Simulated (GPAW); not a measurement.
An input for GPAW 26.7.0 (NaCl (Fm-3m)):

```python
import json
import numpy as np
from gpaw.mpi import world
from gpaw.response.g0w0 import G0W0

gw = G0W0('full.gpw',
    filename='gw',
    kpts=[0],
    bands=(5, 9),
    ecut=105,
    nbands=108,
    integrate_gamma='WS',
    ppa=True,
    xc='rALDA',
    fxc_mode='GWG')
gw.calculate()
res = {mode: {k: v for k, v in r.items() if k != 'sigma_eskwn'}
       for mode, r in gw.all_results.items()}

if world.rank == 0:
    with open('result.json', 'w') as f:
        json.dump(res, f, default=lambda x: x.tolist())
```

The database entry behind the starting cell differs from later determinations by our own check (an axis about 0.4 % short against later determinations), so it need not match the best structure at ambient conditions.

```sh
mpirun -n 4 gpaw python run.py
```

The stored states that it reads are on a 6×6×6 mesh. The structure is cubic, space group Fm-3m (No. 225). Conventional cell: a = 5.620 Å, b = 5.620 Å, c = 5.620 Å, α = 90.00°, β = 90.00°, γ = 90.00°. Na has 6 Cl at 2.81 Å nearest. Cl has 6 Na at 2.81 Å nearest. Farther neighbours and most contacts between anions are not listed.

How long will it take on 4 MPI ranks of Arm Neoverse V1, shared host, and how much memory?

It took 94 s; on shared hardware allow 47 s to 3.1 min. Peak host memory was 1.7 GiB.

The screening grows as filled bands × empty bands × pairs of k points, times the square of the screening basis for the matrix.

[Paths, hosts, dates, memory and timing lines, banners, echoed tables and standing remarks are left out of the program output.]

[Logs are printed without paths, hosts, clocks, repeated set-up lines and the standing remarks that a program may print on its own settings, such as how far it seeks lower states.]

[Runs of the session that timed out or met a known fault of the program may be left out.]

[Hosts, paths, dates, database ids (printed as entryN), source tags and the programs' standing remarks are cut or masked in the printed files.]
